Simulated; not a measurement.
# Si_O in Al2O3 (R-3c), charge 0, part 2 of 2

How does the lattice of Al2O3 (R-3c) respond to Si_O at charge 0, and which states lie at the filling edge? The model is a cell of 80 host atoms with 1 O taken out and 1 Si put in.

Plane-wave PAW DFT, PBEsol; relaxation and single points of a defect supercell.

So far: The starting structure; Geometry, PBEsol.

### 3. Single point

Level of this step: plane-wave PAW DFT, PBEsol; single point of a neutral defect supercell on the structure relaxed with PBEsol; PAW set soft_1.

Defect states can disperse in a cell of this size, so the energy is taken again at a 2×2×2 shifted mesh, on the relaxed structure. This run also reports how far each state near the gap is spread.

The sampling is now a 2×2×2 shifted mesh.

q0.point/input.yaml

```yaml
crystal:
  checkpoint: "../q0.relax.run"
  host: checkpoint
basis:
  ecutwfc: 420
  xc_grid: 2
hamiltonian:
  xc: pbesol
  pseudopotentials: { kind: paw, paw: { folder: soft_1 }, xc_functional: pbe }
kpoints:
  mp_grid: { grid: [2, 2, 2], shift: [0.5, 0.5, 0.5] }
scf:
  occupations: { method: fermi_dirac, width: 0.01 }
  max_iter: 80
output:
  forces: true
  eigenvalues: true
  charged_corrections:
    epsilon: [3.29, 3.29, 3.26]
    static_epsilon: [9.66, 9.66, 11.75]
    defect_position: [0.625, 0.277916, 0.472084]
  eigenstates: { localisation: true }
  populations: true
  band_densities: [{ bands: [v1, v1] }, { bands: [c1, c1] }]
  write_density: true
  write_potential: true
  volumetric_format: npy
  elf: true
checkpoint:
  read: "../q0.relax.run"
  write: "../q0.point.run"
  compress: false
  write_wavefunctions: false
  write_every: 100000
```

Launch:

```
dft run input.yaml --threads 4 --pin off --max-ram 7536MiB --backend cpu --events-out ev --progress --plain --runs-dir out
```

Numbers of over 12 decimals in the logs are rounded to 6 here.

Output:

```text
[...]
crystal.checkpoint: the structure is that of <dir>, a `relax` run, at its step 9: its result, under pbesol at a charge of 0 e; 80 atoms read, 0 with a starting moment; crystal.structure_sha256 for this input is
[...]
Crystal: 80 atoms, lattice volume = 684.717 Å³
Basis set: ecut = 420 eV, 13355 PW (Γ), exchange–correlation on 144×144×144 points (8 copies of the dense FFT grid, shifted against one another)
Bands: 271, of which v1, the nominal top of the filled ones, is band 191 counted from 1 (190 counted from 0)
Symmetry: 1 space group operations
[...]
k-points: 4 of 8 (time reversal used)
[...]
Stability of the state it starts from, as read at its close in the unpolarized treatment: not read negative (Ritz values of 1 − χ₀K, real part plus size of imaginary part, from 1.1 to 2.1, by its mixing steps under no symmetry)
[...]
iter 1 solved again at ethr=4.99e-7 eV; its pass at ethr=3.10e-3 eV (dr2=1.91e-3 eV) is discarded
[...]
SCF iter   6: F=-43880.346933 eV  HF=-43880.346933 eV  |F-HF|=7.12e-9  |Δ(HF+E_count)|=   7.28e-8  Δρ=2.44e-6  dr2=2.95e-8  ethr=2.62e-11  ⟨swp⟩=15.2  Hψ=8840  notcnv=0
SCF 1 converged in 6 iterations: F = -43880.346933 eV  dr2 = 2.95e-8
[...]
SCF converged after 6 iterations
Free energy (F): -43880.346933 eV
[...]
Internal energy: -43880.346933 eV  (E = F + TS)
E sigma→0 (E₀):  -43880.346933 eV
Fermi energy:    11.540886 eV
[...]
--- Forces (eV/Å), atoms counted from 1 ---
  atom   1  Al    -0.00726728    -0.00248028    -0.00014356
  atom   2  Al    -0.02761275    -0.00281223     0.01021789
  [... 13 atoms left out ...]
  atom  16  O      0.01599729     0.01531157    -0.00062394
  [... 1 atom left out ...]
  atom  18  O      0.00507564     0.02513707     0.01736719
  [... 22 atoms left out ...]
  atom  41  Al     0.01339414     0.01887354     0.00050732
  [... 3 atoms left out ...]
  atom  45  O     -0.00023152    -0.00468011    -0.00868150
  [... 3 atoms left out ...]
  atom  49  Si    -0.02569200     0.03825547    -0.00092377
  [... 3 atoms left out ...]
  atom  53  Al     0.00441044    -0.02106457    -0.01240072
  atom  54  Al     0.01194917    -0.02572022     0.01277887
  [... 2 atoms left out ...]
  atom  57  O      0.00773715     0.00751049     0.00558517
  [... 22 atoms left out ...]
  atom  80  O     -0.02036714    -0.00822260     0.00295161
  max |Σ_I F_I| component: 3.03e-5 eV/Å
--- Band table (eV) ---
[...]
[... further k-points left out ...]
--- Löwdin populations: 80 sites ---
  site symbol       q [e]
     0     Al      1.7407
     1     Al      1.9203
  [... 13 atoms left out ...]
    15      O      6.7888
  [... 1 atom left out ...]
    17      O      6.7808
  [... 22 atoms left out ...]
    40     Al      1.9195
  [... 3 atoms left out ...]
    44      O      6.7413
  [... 3 atoms left out ...]
    48     Si      4.2148
  [... 3 atoms left out ...]
    52     Al      1.8429
    53     Al      1.8426
  [... 2 atoms left out ...]
    56      O      6.7394
  [... 22 atoms left out ...]
    79      O      6.7884
  spilling = 0.008071 (of n_electrons = 382.000000)
--- Band densities, each state counted as filled ---
  window                                       electrons  max residual (eV)  cut levels
  bands: [v1, v1]                               2.000000             2.7e-9           0
  bands: [c1, c1]                               2.000000             6.2e-5           0
```

Run time: 24 s. Hardware: 4 threads of Intel Xeon Gold 6455B (Sapphire Rapids), shared host; peak memory 3.6 GiB; 91 s of CPU time.

Under PBEsol at a 2×2×2 shifted mesh the largest force component on this structure is 0.04 eV/Å.

From eigenstates.tsv, first k-point; energies on the run's zero. The participation number counts the atoms that a state is spread over, of 80; bands count from 0.

| spin | band | energy (eV) | occupation | participation | largest share on | share |
| --- | --- | --- | --- | --- | --- | --- |
| both | 185 | 7.457 | 2.00 | 37.7 | O15 | 0.05 |
| both | 186 | 7.521 | 2.00 | 39.9 | O37 | 0.05 |
| both | 187 | 7.603 | 2.00 | 30.9 | O80 | 0.08 |
| both | 188 | 7.696 | 2.00 | 21.7 | O58 | 0.11 |
| both | 189 | 10.538 | 2.00 | 5.7 | Si49 | 0.37 |
| both | 190 | 10.924 | 2.00 | 5.7 | Si49 | 0.38 |
| both | 191 | 12.170 | 0.00 | 4.5 | Si49 | 0.45 |
| both | 192 | 14.139 | 0.00 | 78.0 | O7 | 0.02 |
| both | 193 | 15.542 | 0.00 | 77.0 | O7 | 0.02 |
| both | 194 | 16.129 | 0.00 | 24.5 | Si49 | 0.12 |
| both | 195 | 16.244 | 0.00 | 28.1 | Si49 | 0.12 |

Under PBEsol at the first k-point of a 2×2×2 shifted mesh, the highest filled state is spread over 6 of 80 atoms, and the lowest empty one, 1.25 eV above it, is spread over 5 of 80 atoms.

Valence electrons by atom (Löwdin), nearest atoms first, with the excess over far atoms of the same element, which can also hold differences between inequivalent host sites (the log counts sites from 0):

| atom | distance from the centre (Å) | electrons | excess |
| --- | --- | --- | --- |
| Si49 | 0.22 | 4.215 | - |
| Al53 | 2.10 | 1.843 | 0.102 |
| Al54 | 2.11 | 1.843 | 0.101 |
| Al41 | 2.24 | 1.920 | 0.178 |
| Al2 | 2.24 | 1.920 | 0.179 |
| O57 | 2.56 | 6.739 | -0.035 |
| O45 | 2.56 | 6.741 | -0.033 |
| O80 | 2.69 | 6.788 | 0.014 |

Smooth density of the highest filled band in the ac plane at fractional y = 0.278, through the centre, with atoms of Al and O and Si within 0.45 Å of it.

Values in Å⁻³, 13 rows by 16 columns, each cell a mean:
```
0.00 0.00 0.00 0.00 0.00 0.00 0.00 0.00 0.00 0.00 0.00 0.00 0.00 0.00 0.00 0.00
0.00 0.00 0.00 0.00 0.00 0.00 0.00 0.00 0.00 0.00 0.00 0.00 0.00 0.00 0.00 0.00
0.00 0.00 0.00 0.00 0.00 0.00 0.00 0.00 0.00 0.00 0.00 0.00 0.00 0.00 0.00 0.00
0.00 0.00 0.00 0.00 0.00 0.00 0.00 0.00 0.00 0.00 0.00 0.00 0.00 0.00 0.00 0.00
0.00 0.00 0.00 0.00 0.00 0.00 0.00 0.01 0.02 0.02 0.01 0.00 0.00 0.00 0.00 0.00
0.00 0.00 0.00 0.00 0.00 0.00 0.00 0.01 0.06 0.11 0.08 0.02 0.00 0.00 0.00 0.00
0.00 0.00 0.00 0.00 0.00 0.00 0.00 0.00 0.02 0.06 0.06 0.02 0.00 0.00 0.00 0.00
0.00 0.00 0.00 0.00 0.00 0.00 0.00 0.00 0.00 0.01 0.03 0.04 0.02 0.01 0.00 0.00
0.00 0.00 0.00 0.00 0.00 0.00 0.00 0.00 0.00 0.00 0.03 0.06 0.06 0.02 0.00 0.00
0.00 0.00 0.00 0.00 0.00 0.00 0.00 0.00 0.00 0.00 0.00 0.01 0.02 0.01 0.00 0.00
0.00 0.00 0.00 0.00 0.00 0.00 0.00 0.00 0.00 0.00 0.00 0.00 0.00 0.00 0.00 0.00
0.00 0.00 0.00 0.00 0.00 0.00 0.00 0.00 0.00 0.00 0.00 0.00 0.00 0.00 0.00 0.00
0.00 0.00 0.00 0.00 0.00 0.00 0.00 0.00 0.00 0.00 0.00 0.00 0.00 0.00 0.00 0.00
```
Columns run along a (10.3 Å), rows up along c (10.3 Å). Atoms in or near the plane, at fractional coordinates: Al at (0.32, 0.33), O at (0.38, 0.02), O at (0.12, 0.47), Al at (0.33, 0.82), O at (0.13, 0.97), Al at (0.86, 0.29), O at (0.87, 0.03), Si at (0.62, 0.45), Al at (0.82, 0.83), O at (0.63, 0.97).

Smooth density of the lowest empty band in the ac plane at fractional y = 0.278, through the centre, with atoms of Al and O and Si within 0.45 Å of it.

Ten steps, logarithmic in the rise over the least value, from '_' (0.00 Å⁻³) to '@' (0.22 Å⁻³), each cell a mean:
```
____________________..::________..::--..__________________
____________________________....__..--..__________________
__________________________..::::..________________________
____________________________..::::..______________________
______________________________........____________________
______________________________::..________________________
__________________________..__::==--..____________________
________________________..::--------..____________________
________________________..--==******++==::________________
__________......__________..==**%%%%%%##**--__..__________
____________..::..__::..__..::==##@@@@@@%%**::::--..______
____......__....::..----..::====++##%%@@%%##==..==--__....
____::::::..____..__..--..::++##%%##**####**++::..--..__..
______......______________..==##%%@@%%##++==--::__________
____________________________::++##@@@@@@%%##==..__________
______________________________::++##%%@@@@%%##++::________
________________________________..--**##%%%%##**==..______
______________________________..::..::==******++==::______
________________________________....__..--======--::______
________________________________________..::::::::..______
__________________________________________________________
__________________________________________________________
__________________________________________________________
____________________::::__________......__________________
```
Columns run along a (10.3 Å), rows up along c (10.3 Å). Atoms in or near the plane, at fractional coordinates: Al at (0.32, 0.33), O at (0.38, 0.02), O at (0.12, 0.47), Al at (0.33, 0.82), O at (0.13, 0.97), Al at (0.86, 0.29), O at (0.87, 0.03), Si at (0.62, 0.45), Al at (0.82, 0.83), O at (0.63, 0.97).

ELF in the ac plane at fractional y = 0.278, through the centre, with atoms of Al and O and Si within 0.45 Å of it. It is the smooth field of the valence electrons, not physical close to the nuclei.

Values, 13 rows by 16 columns, each cell a mean:
```
0.30 0.68 0.60 0.71 0.27 0.68 0.79 0.52 0.31 0.68 0.61 0.70 0.28 0.70 0.77 0.44
0.14 0.23 0.57 0.74 0.33 0.12 0.30 0.18 0.10 0.24 0.59 0.74 0.30 0.10 0.24 0.15
0.58 0.51 0.13 0.11 0.10 0.06 0.08 0.26 0.55 0.48 0.13 0.11 0.09 0.09 0.14 0.26
0.42 0.77 0.50 0.06 0.03 0.09 0.17 0.16 0.49 0.79 0.58 0.08 0.03 0.09 0.22 0.18
0.10 0.26 0.25 0.16 0.27 0.12 0.05 0.10 0.18 0.39 0.45 0.14 0.23 0.18 0.06 0.06
0.45 0.68 0.44 0.26 0.73 0.72 0.32 0.34 0.65 0.61 0.55 0.24 0.53 0.76 0.55 0.15
0.45 0.69 0.64 0.45 0.46 0.79 0.72 0.31 0.73 0.53 0.52 0.65 0.33 0.70 0.81 0.48
0.13 0.51 0.73 0.81 0.29 0.46 0.56 0.19 0.28 0.45 0.34 0.80 0.80 0.37 0.56 0.37
0.30 0.24 0.21 0.40 0.19 0.02 0.07 0.17 0.28 0.19 0.22 0.67 0.87 0.28 0.06 0.15
0.55 0.75 0.45 0.06 0.05 0.12 0.22 0.23 0.58 0.68 0.26 0.12 0.25 0.15 0.16 0.19
0.20 0.56 0.66 0.17 0.05 0.05 0.12 0.12 0.22 0.58 0.47 0.10 0.08 0.05 0.13 0.18
0.19 0.32 0.22 0.14 0.46 0.44 0.16 0.06 0.20 0.32 0.18 0.21 0.60 0.51 0.18 0.06
0.55 0.76 0.70 0.27 0.54 0.79 0.73 0.27 0.56 0.76 0.69 0.27 0.60 0.78 0.73 0.26
```
Columns run along a (10.3 Å), rows up along c (10.3 Å). Atoms in or near the plane, at fractional coordinates: Al at (0.32, 0.33), O at (0.38, 0.02), O at (0.12, 0.47), Al at (0.33, 0.82), O at (0.13, 0.97), Al at (0.86, 0.29), O at (0.87, 0.03), Si at (0.62, 0.45), Al at (0.82, 0.83), O at (0.63, 0.97).

From the caveats of place-levels on the PBEsol run of this state at a 2×2×2 shifted mesh, each cut to its opening words:

- charge 0: its displacements don't fall off away from the defect: farther atoms stand 0.023 Å off the host's places

### 4. Outcome

```yaml
charge: 0
total_moment: none, the run has no spin polarisation
energy_gained_in_the_first_finished_relaxation_of_this_state_as_set_up: 7.97 eV, from the randomly displaced start
largest_displacement_from_the_ideal_sites: 0.39 Å
neighbours_of_si49: Al 2.14, Al 2.14, Al 2.28, Al 2.28, O 2.61, O 2.64 Å
move_of_si49_off_its_site: 0.22 Å
highest_filled_state_at_the_first_k_point: spread over 6 of 80 atoms
lowest_empty_state_at_the_first_k_point: 1.25 eV above it, spread over 5 of 80 atoms
```

In words: At charge 0 the cell relaxes by 7.97 eV from its start (a figure that depends in part on that start) in its first finished relaxation; after the last one (PBEsol) atoms stand up to 0.39 Å from the ideal sites; at the first k-point the highest filled state is spread over 6 of 80 atoms and the lowest empty one lies 1.25 eV above it. place-levels (PBEsol) holds charge 0 at 0 μB (lowest) and 2 μB (0.32 eV over the lowest), and puts (+1/0) at 3.78 eV and (0/−1) at 4.40 eV above the valence top, with a gap of 6.04 eV. The energy fell by 7.968 eV from the randomly displaced start; against the sites as typed, Al41 ends farthest off, by 0.39 Å, once the mean shift is taken out. Limits: PBEsol makes the gap too small and tends to spread out bound carriers.

[Logs are printed without paths, hosts, clocks, repeated set-up lines and the standing remarks that a program may print on its own settings, such as how far it seeks lower states.]

[Hosts, paths, dates, database ids (printed as entryN), source tags and the programs' standing remarks are cut or masked in the printed files.]

[A defect's name tells the site on which it was built; relaxed atoms can leave that site.]

[For some hosts the program warned that the k-mesh of the response run may be too coarse for force constants and the static dielectric constant; such warnings are not shown here.]
